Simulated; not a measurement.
## CaO (Lime, Fm-3m): free strain along [001] against strain, fitted and tested on a withheld row

System: CaO (Lime, Fm-3m), 1 O and 1 Ca in the cell. From the study “CaO (Lime, Fm-3m) under biaxial strain in the (001) plane”.

Method: DFT PBE, scalar-relativistic, plane waves, PAW; PAW set soft_1. Settings shared by all rows: cutoff 420 eV, 8×8×8 k-mesh. Only the zone centre was solved, so an instability at another wavevector cannot show here.

Stress is positive in compression; energies are extrapolated to zero smearing, and E0 is that at rest; the axis is the normal of the plane; the edges not held and the atoms are relaxed in each cell.

Computed values, one withheld:

```tsv
strain (%)	free strain along [001] (%)
-4	2.527
-3	1.846
-2	1.199
-1	0.583
0	0.000
1	-0.560
2	-1.089
3	?
4	-2.069
```

Choose a law, fit it, and give the withheld free strain along [001] (strain = 3 %).

**Law.** A free edge answers a strain in proportion at first, so a cubic holds the ratio and its change. In symbols, y = c0 + c1 x + c2 x² + c3 x³, both in %, with free strain along [001] in %.

**Fit.** Least squares on 8 rows gives c0 = -0.0022538, c1 = -0.57108, c2 = 0.014433 and c3 = -2.1186e-4.

```tsv
strain (%)	computed	fit	computed − fit
-4	2.527	2.5266	0.0004
-3	1.846	1.8466	-0.0006
-2	1.199	1.1993	-0.0003
-1	0.583	0.5835	-0.0005
0	0.000	-0.0023	0.0023
1	-0.560	-0.5591	-0.0009
2	-1.089	-1.0884	-0.0006
4	-2.069	-2.0692	0.0002
```

At zero strain the ratio is −c1 = 0.571, which for a (001) plane of a cubic crystal is 2 C12/C11.

**Prediction.** At strain = 3 % the law predicts -1.5913 %. The computed value is -1.592 %, within one unit of its last digit of the prediction. The row lies between fitted rows, so this is an interpolation. The miss is of the size of the rounding of the printed values.

Measured cost of this study's runs, whether or not they are used above (PBE, CaO, 2 atoms, k-mesh 8×8×8, cutoff 420 eV), all on 4 threads of Arm Neoverse V1, shared host:

| run | runs | wall time |
| --- | --- | --- |
| cell relaxation | 10 | 0.92 to 2.9 s each |
| DFPT phonons | 9 | 6.7 to 18 s each |

[Logs are printed without paths, hosts, clocks, repeated set-up lines and the standing remarks that a program may print on its own settings, such as how far it seeks lower states.]

[Hosts, paths, dates, database ids (printed as entryN), source tags and the programs' standing remarks are cut or masked in the printed files.]
